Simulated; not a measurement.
Entries from a set of simulations; values are calculated unless marked as measured.

```
! title: Ni3GeC (Pm-3m): phonons and vibrational spectra
! method: DFT PBEsol, scalar-relativistic, plane waves, PAW; PAW set soft_1
! program: unnamed code
! settings of one run: cutoff 420 eV, 12×12×12 k-mesh, 2×2×2 q-mesh, Methfessel-Paxton occupations, smearing width 0.2 eV, PAW set soft 1
! cost: 4 runs, 14 min in all on 4 threads of Arm Neoverse V2, shared host (the runs of this entry)
! notes: This run has no spin polarisation, although Ni can carry a moment. The program’s warnings: eigensolver not converged and vibrations at or below zero. With no gap, or one that is small against the smearing, the frequencies hang on the k mesh and the smearing, most of all near Kohn anomalies. The phonon runs are without spin polarisation, although Ni often carries a moment. The PAW files were made for PBE and serve the other functionals too. A phonon run warned that its eigensolver left some bands unconverged in a pass. The q mesh stands for a supercell only 7.5 Å across, so branches between the solved wavevectors are rough. [rest of the remark cut]
! space group after relaxation (within 0.01 Å): Pm-3m
! volume per atom: 10.6 Å³
! electronic character: no gap on this mesh
! highest optical mode at the zone centre (no LO-TO term): 601 cm⁻¹
! lowest optical zone-centre mode: -92.7 cm⁻¹
! lowest mode on the q mesh (acoustic modes at Γ apart): -130 cm⁻¹
! highest frequency on the path or at a solved wavevector: 723 cm⁻¹
! imaginary modes on the 2×2×2 q mesh: yes
CELL_PARAMETERS angstrom
3.76164 0.00000 0.00000
0.00000 3.76164 0.00000
0.00000 0.00000 3.76164
ATOMIC_POSITIONS crystal
Ni 0.00000 0.50000 0.50000
Ni 0.50000 0.50000 0.00000
Ni 0.50000 0.00000 0.50000
Ge 0.00000 0.00000 0.00000
C 0.50000 0.50000 0.50000
```

[Logs are printed without paths, hosts, clocks, repeated set-up lines and the standing remarks that a program may print on its own settings, such as how far it seeks lower states.]

[Hosts, paths, dates, database ids (printed as entryN), source tags and the programs' standing remarks are cut or masked in the printed files.]
